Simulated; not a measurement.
# SiO2 (Stishovite): a band-gap study from PBE to G0W0 at the band limit, part 2 of 2

Aim: a best estimate of the quasiparticle gap of SiO2 (Stishovite), with each correction and its cost laid out.

Density functionals, hybrids, G0W0, plane waves, PAW. Known limits of the many-body steps: not at the basis limit; coarse k mesh.

So far. Step 13 (G0W0@PBE, 4×4×4 mesh, 171 empty bands, screening to 138 …): Against the run with 4×4×6 mesh, 171 empty bands, screening to 138 eV, the gap moves by −0.006 eV. Step 14 (G0W0@HSE06, 4×4×6 mesh, 368 empty bands, screening to …): Against the run with 4×4×6 mesh, 368 empty bands, screening to 230 eV on PBE, the gap moves by +0.83 eV, while the start moved by +2.11 eV.

In doubt: masses and optical values from hybrid runs of this build are listed as unsure (step 14), which bears on the screening that GW takes from such a start.

### 15. G0W0@PBE, 4×4×6 mesh, 368 empty bands, screening to 230 eV, plasmon pole

A plasmon pole stands in for the full frequency dependence of the screening; this run shows what that costs in accuracy.

This step: G0W0 on PBE, plane waves, PAW.

The input, input.yaml:

```yaml
crystal:
  lattice:
    - [4.1773, 0.0, 0.0]
    - [0.0, 4.1773, 0.0]
    - [0.0, 0.0, 2.6652]
  atoms:
    - { symbol: Si, position: [0.0, 0.0, 0.0] }
    - { symbol: Si, position: [0.5, 0.5, 0.5] }
    - { symbol: O, position: [0.3059, 0.3059, 0.0] }
    - { symbol: O, position: [0.1941, 0.8059, 0.5] }
    - { symbol: O, position: [0.6941, 0.6941, 0.0] }
    - { symbol: O, position: [0.8059, 0.1941, 0.5] }
kpoints:
  mp_grid: { grid: [4, 4, 6] }
hamiltonian:
  xc: pbe
scf:
  occupations: { method: fixed }
gw:
  n_empty_bands: 368
  ecut_chi: 230.0
  qp_bands: [v2, c2]
  qp_kpoints: band_edges
  screening: { model: godby_needs }
```

The run is started by

```
dft run input.yaml --threads 3 --pin off --max-ram 92160MiB --backend cuda --events-out ev --progress --plain --runs-dir out --devices 1 --max-vram 13GiB
```

The job ended after 21 s (1 × NVIDIA H100 80GB HBM3 (shared by 6 runs) with 3 threads of AMD EPYC 7R13 (Zen 3), shared host; peak memory 2 GiB; 18 s of CPU time).

This step gave:

* bands summed: 384
* plasmon-pole fit frequency: 30.80 eV
* RPA ε∞ on this mesh (eigenvalues): 3.218, 3.218, 3.383
* plane waves in the screening matrix: 351
* G0W0 gap on the mesh: 8.560 eV
* k of the valence top: 0, 0, 0
* k of the conduction bottom: 0, 0, 0
* starting gap on the mesh: 5.638 eV
* least direct G0W0 gap on the computed points: 8.560 eV

Against the run with 4×4×6 mesh, 368 empty bands, screening to 230 eV, the gap moves by −0.05 eV.

### 16. G0W0@PBE, 4×4×6 mesh, 546 empty bands, screening to 299 eV, hard PAW files

Other atomic data (hard PAW) test the pseudisation: the cutoff goes from 420 to 930 eV, with the same valence electrons. Bands and screening cutoff change too, so the step is no clean test of the files.

Changes to input.yaml since step 15:

```diff
@@ -16,2 +16,3 @@
   xc: pbe
+  pseudopotentials: { kind: paw, source: dft }
 scf:
@@ -19,6 +20,6 @@
 gw:
-  n_empty_bands: 368
-  ecut_chi: 230.0
+  n_empty_bands: 546
+  ecut_chi: 299.0
   qp_bands: [v2, c2]
   qp_kpoints: band_edges
-  screening: { model: godby_needs }
+  screening: { model: contour_deformation }
```

The job ended after 31 s (1 × NVIDIA H100 80GB HBM3 (shared by 6 runs) with 3 threads; peak memory 2.9 GiB).

This step gave:

```
bands summed                                 : 562
RPA ε∞ on this mesh (eigenvalues)            : 3.212, 3.212, 3.376
plane waves in the screening matrix          : 523
G0W0 gap on the mesh                         : 8.723 eV
k of the valence top                         : 0, 0, 0
k of the conduction bottom                   : 0, 0, 0
starting gap on the mesh                     : 5.627 eV
least direct G0W0 gap on the computed points : 8.723 eV
```

Against the run with 4×4×6 mesh, 368 empty bands, screening to 230 eV, the gap moves by +0.11 eV.

### 17. G0W0@LDA, 4×4×6 mesh, 368 empty bands, screening to 230 eV

This step: G0W0 on LDA, plane waves, PAW.

Changes to input.yaml since step 16:

```diff
@@ -15,4 +15,3 @@
 hamiltonian:
-  xc: pbe
-  pseudopotentials: { kind: paw, source: dft }
+  xc: lda
 scf:
@@ -20,4 +19,4 @@
 gw:
-  n_empty_bands: 546
-  ecut_chi: 299.0
+  n_empty_bands: 368
+  ecut_chi: 230.0
   qp_bands: [v2, c2]
```

Run time: 17 s. Hardware: 1 × NVIDIA H100 80GB HBM3 (shared by 6 runs) with 3 threads; peak memory 1.7 GiB; 18 s of CPU time.

This step gave:

* bands summed: 384
* RPA ε∞ on this mesh (eigenvalues): 3.281, 3.281, 3.446
* plane waves in the screening matrix: 351
* G0W0 gap on the mesh: 8.598 eV
* k of the valence top: 0, 0, 0
* k of the conduction bottom: 0, 0, 0
* starting gap on the mesh: 5.615 eV
* least direct G0W0 gap on the computed points: 8.598 eV

Against the run with 4×4×6 mesh, 368 empty bands, screening to 230 eV on HSE06, the gap moves by −0.84 eV, while the start moved by −2.13 eV.

### 18. The ladder

Times are wall times on 1 × NVIDIA H100 80GB HBM3 (shared by 6 runs) with 3 threads of AMD EPYC 7R13 (Zen 3), shared host, good to a factor of about two. G0W0 rows are gaps on the mesh, lowered by the amount that the mesh misses the start's edges, a rough step that assumes the same correction there.

| level | gap (eV) | least direct gap (eV) | time |
| --- | --- | --- | --- |
| PBE | 5.64 | 5.64 | 9.5 s |
| LDA | 5.62 | 5.62 | 4.8 s |
| PBEsol | 5.59 | 5.59 | 12 s |
| r2SCAN | 6.60 | 6.60 | 8.9 s |
| HSE06 | 7.75 | 7.75 | 12 s |
| PBE0 | 8.52 | 8.52 | 16 s |
| DDH-PBE0 | 9.01 | 9.01 | 30 s |
| G0W0@PBE (60 empty bands) | 8.30 | - | 12 s |
| G0W0@PBE (171 empty bands) | 8.49 | - | 12 s |
| G0W0@PBE (368 empty bands) | 8.61 | - | 19 s |
| G0W0@PBE (171 empty bands, 4×4×4) | 8.48 | - | 8.9 s |
| G0W0@HSE06 (368 empty bands) | 9.44 | - | 41 s |
| G0W0@PBE (368 empty bands, plasmon pole) | 8.56 | - | 21 s |
| G0W0@PBE (546 empty bands, hard PAW) | 8.72 | - | 31 s |
| G0W0@LDA (368 empty bands) | 8.60 | - | 17 s |

### 19. Adding up the best estimate

| term | eV | running total (eV) |
| --- | --- | --- |
| G0W0 on the mesh, top rung | 8.612 | 8.612 |
| to the limit, by a line in one over the bands through the two top rungs | +0.115 | 8.727 |

Changes that are not added in, each against a run with equal bands and cutoff:

| change | eV |
| --- | --- |
| the coarser 4×4×4 mesh (change of the correction alone) | −0.005 |
| start HSE06 | +0.83 |
| plasmon pole in place of full frequency | −0.05 |
| start LDA | −0.01 |

### 20. Results

```yaml
pbe_gap: 5.64 eV, direct
hse06: 7.75 eV
pbe0: 8.52 eV
ddh_pbe0: 9.01 eV
g0w0_top_rung_on_the_mesh: 8.61 eV
best_estimate_g0w0_pbe: 8.73 eV
gw_settings_of_the_top_rung: 4×4×6 mesh, 368 empty bands, screening to 230 eV
known_limits: one-shot GW, static lattice; coarse k mesh
```

What this shows: The best estimate for G0W0@PBE is 8.73 eV, direct on the mesh, against 5.64 eV at the start. The pair of rungs below gives a limit −0.11 eV away. On hard PAW files with 562 bands the gap on the mesh is 8.72 eV, against a limit of 8.73 eV on default PAW files; that run is itself short of its own limit, so the pair doesn't isolate the files. Of the changes left open the largest, +0.83 eV, comes from starting at HSE06. Among the functionals PBE0 comes nearest: −0.21 eV from the estimate. That ranking leans on the start chosen for G0W0. The RPA ε∞ on the GW mesh averages 3.3 against 3.4 from perturbation theory, which takes a denser mesh of its own and holds the xc response as well. All runs took 4.6 min, 59 % of it in G0W0. The 4×4×6 mesh is coarse for this cell (its supercell is 16 Å along the shortest edge). The RPA ε∞ on it, from the PBE start, is 3.22 and 3.38; such meshes misread the long-range screening, most where the gap is narrow.

[Paths, hosts, dates, memory and timing lines, banners, echoed tables and standing remarks are left out of the program output.]

[Logs are printed without paths, hosts, clocks, repeated set-up lines and the standing remarks that a program may print on its own settings, such as how far it seeks lower states.]

[Runs of the session that timed out or met a known fault of the program may be left out.]

[Cells called generated may have been cut or substituted from an entry of the Crystallography Open Database or the Materials Project.]

[Hosts, paths, dates, database ids (printed as entryN), source tags and the programs' standing remarks are cut or masked in the printed files.]
